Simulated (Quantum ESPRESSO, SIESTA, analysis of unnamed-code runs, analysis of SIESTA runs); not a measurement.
# MgF2 (P4_2/mnm):H_i (bond centre, by F), a ladder of methods on one cell (SIESTA), part 3 of 3

Question: at which Fermi levels does H_i (bond centre, by F) in MgF2 (P4_2/mnm) change its charge, and how much of the answer depends on the k-points? The model is a cell of 72 host atoms with 1 H put in.

SIESTA 5.4.2; SIESTA numerical-orbital DFT, PBEsol, DZP basis, PseudoDojo 0.4.1 potentials converted to PSML; charged supercells in a uniform background, point-charge correction with alignment at far sites; the defect is named by its starting site, which the atom put in leaves on relaxing, at some charges or all.

So far. Step 2 (Band edges): The gap at this level is 6.66 eV.

### Step 3. Relaxing each charge state (continued)

Level of this step: SIESTA numerical-orbital DFT, PBEsol, DZP basis, PseudoDojo 0.4.1 potentials converted to PSML; relaxation of all atoms of a defect supercell (SIESTA).

Electrostatic potential energy in the ab plane at fractional z = 0.500, through the centre, with atoms of Mg and F and H within 0.45 Å of it. With pseudopotentials it is smooth inside the atoms' cores, unlike the true potential.

Ten even steps from '_' (-107 eV) to '@' (0 eV), each cell a mean:
```
@@**++%%@@@@@@@@@@@@@@@@@@@@@@%%@@@@@@@@@@@@@@@@@@@@
%%::__++@@@@@@@@@@@@@@@@@@@@##..==%%@@@@@@@@@@@@@@@@
@@**==##%%%%%%@@@@@@@@@@@@@@**__--%%@@@@@@@@@@@@@@@@
@@@@@@%%##****%%@@@@@@@@@@@@@@##%%@@%%%%%%@@@@@@@@@@
@@@@@@%%**__::**%%@@@@@@@@@@@@@@@@%%##++**%%@@@@@@@@
@@@@@@%%**..::##%%@@@@@@@@@@@@@@@@%%==__::##%%@@@@@@
@@@@@@@@%%####%%@@@@@@@@@@@@@@@@@@%%**::==##@@@@@@@@
@@@@@@@@@@@@@@@@%%##@@@@@@@@@@@@@@@@%%####%%@@@@@@@@
@@@@@@@@@@@@@@@@####%%@@@@@@@@@@@@@@@@@@@@@@##==**@@
@@@@@@@@@@@@@@@@@@@@##==**@@@@@@@@@@@@@@@@@@++__::%%
@@@@@@@@@@@@@@@@@@@@++__::%%@@@@@@@@@@@@@@@@%%++**@@
@@@@@@@@@@@@@@@@@@@@%%++**@@@@@@@@@@@@@@@@@@@@@@@@@@
@@@@%%%%@@@@@@@@@@@@@@@@@@@@@@@@@@@@@@@@@@@@@@@@@@@@
@@##::--%%@@@@@@@@@@@@@@@@@@@@++==%%@@@@@@@@@@@@@@@@
@@##..::%%@@@@@@@@@@@@@@@@@@%%::__**@@@@@@@@@@@@@@@@
@@@@%%%%@@%%%%%%@@@@@@@@@@@@@@**++%%@@%%%%@@@@@@@@@@
@@@@@@@@%%##++++%%@@@@@@@@@@@@@@@@%%##****%%@@@@@@@@
@@@@@@@@%%++__..**%%@@@@@@@@@@@@@@%%++....**%%@@@@@@
@@@@@@@@%%**::==##@@@@@@@@@@@@@@@@%%**::::##%%@@@@@@
@@@@@@@@@@%%####%%@@@@@@@@@@@@@@@@@@%%####%%%%%%@@@@
@@@@@@@@@@@@@@@@@@##--++@@@@@@@@@@@@@@@@@@@@**--++@@
@@@@@@@@@@@@@@@@@@**__::%%@@@@@@@@@@@@@@@@@@==__--%%
@@@@@@@@@@@@@@@@@@%%**##@@@@@@@@@@@@@@@@@@@@%%**##@@
@@@@@@@@@@@@@@@@@@@@@@@@@@@@@@@@@@@@@@@@@@@@@@@@@@@@
```
Columns run along a (9.2 Å; values clipped at the 3rd and 97th percentile), rows up along b (9.2 Å). Atoms in or near the plane, at fractional coordinates: Mg at (0.25, 0.25), F at (0.40, 0.10), F at (0.10, 0.41), Mg at (0.22, 0.78), F at (0.44, 0.55), F at (0.08, 0.92), Mg at (0.75, 0.24), F at (0.90, 0.10), F at (0.61, 0.39), Mg at (0.75, 0.75), F at (0.90, 0.60), F at (0.60, 0.90), H at (0.34, 0.65).

The states that were run, at one point at (¼, ¼, ¼), on 1 MPI rank of Arm Neoverse V2, shared host:

| charge | moment (μB) | outcome | structures computed | largest displacement of a host atom from its site (Å) | lowest empty less highest filled level (eV) |
| --- | --- | --- | --- | --- | --- |
| +1 | 0 | converged | 45 | 0.36 | 7.14 |
| −1 | 0 | converged | 82 | 0.69 | 2.04 |
| 0 | 1 | converged | 65 | 0.52 | 1.87 |

Against the host's sites the lattice moves most at charge −1 (0.69 Å); the smallest move among the states is 0.36 Å.

At charge +1 the atom put in ends 1.37 Å from where it was put, so the defect's name tells the start alone.

### Step 4. Corrections and levels

A charged cell interacts with its images and the background. The point-charge term, screened by the static dielectric constant, takes that out, and the potential far from the defect is aligned with the host's. Chemical potentials: F (F2 molecule), H (H2 molecule) and Mg (hcp), run alike.

By state, in eV; the first energy still holds the atoms taken out or put in:

| charge | moment (μB) | energy over the host, electrons at the valence top | point-charge term | potential shift at far sites | its spread | correction |
| --- | --- | --- | --- | --- | --- | --- |
| −1 | 0 | -5.344 | 0.410 | -0.065 | 0.174 | 0.475 |
| 0 | 1 | -10.954 | 0.000 | - | - | 0.000 |
| +1 | 0 | -18.037 | 0.410 | -0.063 | 0.127 | 0.346 |

Potentials at atomic sites for charge −1, some of the atoms; distances and the model charge refer to the site on which the defect was built:

| atom | distance from that site (Å) | potential less the host's (eV) | point-charge model (eV) |
| --- | --- | --- | --- |
| Mg25 | 1.428 | 1.356 | 1.123 |
| Mg68 | 2.989 | 0.158 | 0.136 |
| F66 | 3.262 | -0.018 | 0.101 |
| Mg26 | 3.763 | -0.083 | -0.004 |
| F24 | 4.365 | -0.094 | -0.107 |
| Mg8 | 4.604 | -0.301 | -0.100 |
| F11 | 5.014 | -0.025 | -0.085 |
| F4 | 5.141 | -0.101 | -0.142 |
| F47 | 5.553 | -0.087 | -0.140 |
| Mg2 | 6.303 | -0.300 | -0.203 |
| F41 | 7.059 | -0.236 | -0.221 |

Over the charge states the far sites scatter by a standard deviation of up to 0.17 eV about the model, a measure of how poorly the alignment is known.

Limit set by the element alone; other compounds of these elements are not counted. Chemical potentials from the elements' reference states: F 0.00 eV, Mg -11.12 eV, H 0.00 eV. Formation energies (F-rich), with the Fermi level at the valence top and at the conduction bottom (gap 6.66 eV):

| charge | at valence top (eV) | at conduction bottom (eV) | correction included (eV) |
| --- | --- | --- | --- |
| +1 | -2.22 | 4.44 | 0.35 |
| 0 | 4.52 | 4.52 | 0.00 |
| −1 | 10.60 | 3.94 | 0.47 |

```json
{"Fermi level (eV)": "0.00", "lowest formation energy (eV)": "-2.22"}
{"Fermi level (eV)": "0.60", "lowest formation energy (eV)": "-1.62"}
{"Fermi level (eV)": "1.21", "lowest formation energy (eV)": "-1.01"}
{"Fermi level (eV)": "1.81", "lowest formation energy (eV)": "-0.41"}
{"Fermi level (eV)": "2.42", "lowest formation energy (eV)": "0.20"}
{"Fermi level (eV)": "3.02", "lowest formation energy (eV)": "0.80"}
{"Fermi level (eV)": "3.63", "lowest formation energy (eV)": "1.41"}
{"Fermi level (eV)": "4.24", "lowest formation energy (eV)": "2.02"}
{"Fermi level (eV)": "4.84", "lowest formation energy (eV)": "2.62"}
{"Fermi level (eV)": "5.45", "lowest formation energy (eV)": "3.23"}
{"Fermi level (eV)": "6.05", "lowest formation energy (eV)": "3.83"}
{"Fermi level (eV)": "6.66", "lowest formation energy (eV)": "3.94"}
```

Limit set by the element alone; other compounds of these elements are not counted. Chemical potentials from the elements' reference states: Mg 0.00 eV, F -5.56 eV, H 0.00 eV. Formation energies (Mg-rich), with the Fermi level at the valence top and at the conduction bottom (gap 6.66 eV):

| charge | at valence top (eV) | at conduction bottom (eV) | correction included (eV) |
| --- | --- | --- | --- |
| +1 | -2.22 | 4.44 | 0.35 |
| 0 | 4.52 | 4.52 | 0.00 |
| −1 | 10.60 | 3.94 | 0.47 |

```
Fermi level (eV)  lowest formation energy (eV)
            0.00                         -2.22
            0.60                         -1.62
            1.21                         -1.01
            1.81                         -0.41
            2.42                          0.20
            3.02                          0.80
            3.63                          1.41
            4.24                          2.02
            4.84                          2.62
            5.45                          3.23
            6.05                          3.83
            6.66                          3.94
```

So at this level: (+1/0) at 6.74 eV (7.08 without the correction) and (0/−1) at 6.08 eV (5.61 without the correction), in a gap of 6.66 eV. (+1/0) lies outside the gap, so the charge beyond is not the lowest at any Fermi level in the gap, within the error of the correction. Charge 0 is not the lowest at any Fermi level, so the levels next to it are not crossed: the charge changes at (+1/−1), 6.41 eV.

### Step 5. SIESTA, PBEsol, DZP, 2×2×2

The k-points change from one point at (¼, ¼, ¼) to 2×2×2 shifted by half a step on the same structures. A defect state disperses through its periodic images, and a carrier in a host band fills it differently at other k-points; both move the energies of the states that hold these electrons.

defect.fdf

```
SystemName                      Mg24HF48
SystemLabel                     defect
NumberOfSpecies                 3
NumberOfAtoms                   73
%block ChemicalSpeciesLabel
  1   12 Mg
  2    9 F
  3    1 H
%endblock ChemicalSpeciesLabel
LatticeConstant                 1.0 Ang
%block LatticeVectors
     9.236844000     0.000000000     0.000000000
     0.000000000     9.236844000     0.000000000
     0.000000000     0.000000000     9.294456000
%endblock LatticeVectors
AtomicCoordinatesFormat         Fractional
%block AtomicCoordinatesAndAtomicSpecies
     0.248066547     0.249690695     0.166730038  1
     0.002606193    -0.001878889     0.001042019  1
[... 22 atom lines left out ...]
     0.218556035     0.755033429     0.507894061  1
[... 1 atom line left out ...]
     0.358599106     0.832912410     0.349332764  2
     0.419038797     0.630385443     0.490540598  2
     0.151391644     0.650489713     0.336889109  2
[... 3 atom lines left out ...]
     0.339365480     0.844384835     0.663549109  2
[... 39 atom lines left out ...]
     0.454550277     0.726875543     0.445853205  3
%endblock AtomicCoordinatesAndAtomicSpecies
%block kgrid.MonkhorstPack
    2   0   0  0.50
    0   2   0  0.50
    0   0   2  0.50
%endblock kgrid.MonkhorstPack
XC.Functional                   GGA
XC.Authors                      PBEsol
PAO.BasisSize                   DZP
PAO.EnergyShift                 0.005 Ry
Mesh.Cutoff                     300 Ry
NetCharge                       1.0
OccupationFunction              FD
ElectronicTemperature           0.01 eV
MaxSCFIterations                150
SCF.MustConverge                true
SCF.Mixer.Method                Pulay
SCF.Mixer.Weight                0.2
SCF.Mixer.History               10
SCF.DM.Tolerance                1.0e-4
SCF.H.Tolerance                 1.0e-3 eV
WriteForces                     true
Charge.Mulliken                 end
SaveRho                         true
SaveElectrostaticPotential      true
Charge.Hirshfeld                end
Charge.Voronoi                  end
```

Command:

```console
$ OMP_NUM_THREADS=1 siesta defect.fdf > defect.out
```

The program printed:

```text
Version         : 5.4.2

                           ***********************
                           *  WELCOME TO SIESTA  *
                           ***********************

[...]
reinit: Reading from file defect.fdf

reinit: -----------------------------------------------------------------------
reinit: System Name: Mg24HF48
reinit: -----------------------------------------------------------------------
reinit: System Label: defect
reinit: -----------------------------------------------------------------------

initatom: Reading input for the pseudopotentials and atomic orbitals ----------
Species number:   1 Atomic number:   12 Label: Mg
Species number:   2 Atomic number:    9 Label: F
Species number:   3 Atomic number:    1 Label: H

[... pseudopotential checks and orbital generation ...]

prinput: Basis input

PAO.BasisType split

%block ChemicalSpeciesLabel
    1   12 Mg                      # Species index, atomic number, species label
    2    9 F                       # Species index, atomic number, species label
    3    1 H                       # Species index, atomic number, species label
%endblock ChemicalSpeciesLabel

%block PAO.Basis                 # Define Basis set
# WARNING: This information might be incomplete!
Mg                    4                    # Species label, number of l-shells
 n=2   0   1                         # n, l, Nzeta
   2.491
   1.000
 n=3   0   2                         # n, l, Nzeta
   7.764      5.512
   1.000      1.000
 n=2   1   1                         # n, l, Nzeta
   2.793
   1.000
 n=3   1   1                         # n, l, Nzeta
   7.764
   1.000
F                     2                    # Species label, number of l-shells
 n=2   0   2                         # n, l, Nzeta
   3.462      2.100
[...]
2    0.005522   -0.008091    0.002744
     3   -0.008228    0.010542    0.002579
[...]
72   -0.005694   -0.004581   -0.004717
    73   -0.014363    0.007557   -0.026513
   Tot    0.207934    0.116974   -0.042055
   Max    0.034651
   Res    0.007813    sqrt( Sum f_i^2 / 3N )
   Max    0.034651    constrained
[...]
Stress tensor Voigt[x,y,z,yz,xz,xy] (kbar):       -7.10       -5.49       -8.23       -0.65        1.11        5.31
(Free)E + p*V (eV/cell)   -70926.3935
Target enthalpy (eV/cell)   -70929.8269
[...]
siesta: Final energy (eV):
siesta:  Band Struct. =  -16646.166704
siesta:       Kinetic =   43369.423247
siesta:       Hartree =   22777.024309
siesta:         Exch. =  -11478.659264
siesta:         Corr. =    -765.005579
siesta:   Exch.-corr. =  -12243.664843
siesta:  Ion-electron =  -90801.169926
siesta:       Ion-ion =  -34031.439672
siesta:         Total =  -70929.826884
siesta:         Fermi =      -5.982201
[...]
siesta: Stress tensor (static) (eV/Ang**3):
siesta:    -0.004431    0.003315    0.000693
siesta:     0.003315   -0.003424   -0.000404
siesta:     0.000693   -0.000404   -0.005135
[...]
siesta: Cell volume =        792.996360 Ang**3
[...]
siesta: Pressure (static):
siesta:                Solid            Molecule  Units
siesta:           0.00004716          0.00004614  Ry/Bohr**3
siesta:           0.00432960          0.00423631  eV/Ang**3
siesta:           6.93677825          6.78731105  kBar
[...]
mulliken: Qtot =      576.000

Mulliken Atomic Populations:
Atom #   charge [q] valence [e]  Species
     1     1.203771    8.796229  Mg
     2     1.206195    8.793805  Mg
     3    -0.594072    7.594072  F
     4    -0.593383    7.593383  F
     5    -0.597234    7.597234  F
[...]
7     1.209549    8.790451  Mg
[...]
67     1.203146    8.796854  Mg
    68     1.212354    8.787646  Mg
[...]
71    -0.592996    7.592996  F
    72    -0.593161    7.593161  F
    73     0.063626    0.936374  H
 Total     1.000000

[...]
Job completed
```

On the kept structures the largest force at this level is 0.04 eV/Å, so they are close to rest here too.

By state, in eV; the first energy still holds the atoms taken out or put in:

| charge | moment (μB) | energy over the host, electrons at the valence top | point-charge term | potential shift at far sites | its spread | correction |
| --- | --- | --- | --- | --- | --- | --- |
| −1 | 0 | -5.341 | 0.410 | -0.066 | 0.174 | 0.475 |
| 0 | 1 | -10.953 | 0.000 | - | - | 0.000 |
| +1 | 0 | -18.037 | 0.410 | -0.063 | 0.127 | 0.346 |

Against the first level the gap goes from 6.66 to 6.66 eV, and the level that moves most, (0/−1), from 6.08 to 6.09 eV. Both gaps come from the dense mesh of the unit cell, so this step does not test the gap. Charge 0 is not the lowest at any Fermi level, so the levels next to it are not crossed: the charge changes at (+1/−1), 6.41 eV.

### Step 6. Side by side

Gap and levels in eV, each above its own valence top:

| level of method | gap | (+1/0) | (0/−1) | runs |
| --- | --- | --- | --- | --- |
| SIESTA, PBEsol, DZP, k = ¼ | 6.66 | 6.74 | 6.08 | relaxations |
| SIESTA, PBEsol, DZP, 2×2×2 | 6.66 | 6.74 | 6.09 | single points |

Values below zero or above the gap of their row lie outside the gap.

Formation energies in eV with the Fermi level at the valence top and the elements as references, each run at its own level:

| level of method | +1 | 0 | −1 |
| --- | --- | --- | --- |
| SIESTA, PBEsol, DZP, k = ¼ | -2.22 | 4.52 | 10.60 |
| SIESTA, PBEsol, DZP, 2×2×2 | -2.22 | 4.52 | 10.61 |

### Step 7. Summary of results

| Property | Result |
| --- | --- |
| gap of the host (SIESTA, PBEsol) | 6.66 eV |
| largest shift of a level that keeps clear of the band edges, SIESTA, PBEsol, DZP, 2×2×2 | 0.00 eV |
| level (plus 1/minus 1), SIESTA, PBEsol, DZP, k = ¼ | 6.41 eV above the valence top |
| level (plus 1/minus 1), SIESTA, PBEsol, DZP, 2×2×2 | 6.41 eV above the valence top |

**Reading.** At the level trusted most (SIESTA, PBEsol, DZP, 2×2×2) the charge changes at 6.41 eV (+1/−1) above the valence top, in a gap of 6.66 eV. Going to PBEsol, DZP, 2×2×2 moves the levels that keep clear of the band edges by at most 0.00 eV. (+1/0) reaches a band edge before or after the correction; the carrier may then sit in a band, where the point-charge correction doesn't apply and the value depends on how these k-points fill the band, which is not corrected here. The formation energy turns negative for some Fermi levels (F-rich), which would push the Fermi level away from there. The formation energy turns negative for some Fermi levels (Mg-rich), which would push the Fermi level away from there. Only the charges −1, 0 and +1 were placed; others may be stable too. Limits: PBEsol makes the gap too small and tends to spread out bound carriers; where a gas molecule sets a chemical potential or the host's formation energy, its binding is uncorrected.

[Logs are printed without paths, hosts, clocks, repeated set-up lines and the standing remarks that a program may print on its own settings, such as how far it seeks lower states.]

[Hosts, paths, dates, database ids (printed as entryN), source tags and the programs' standing remarks are cut or masked in the printed files.]

[For some hosts the program warned that the k-mesh of the response run may be too coarse for force constants and the static dielectric constant; such warnings are not shown here.]

[Charge tables in the logs are Mulliken or Hirshfeld populations, whose sizes and signs can differ; where basis functions stand at a vacancy, SIESTA counts their charge against the missing atom's valence.]

[In relaxation paths of CP2K, step 0 can be the structure after the first move, since the trajectory file begins there, and the last row can be the final structure solved once more.]

[This study's Quantum ESPRESSO runs used version 7.5.]
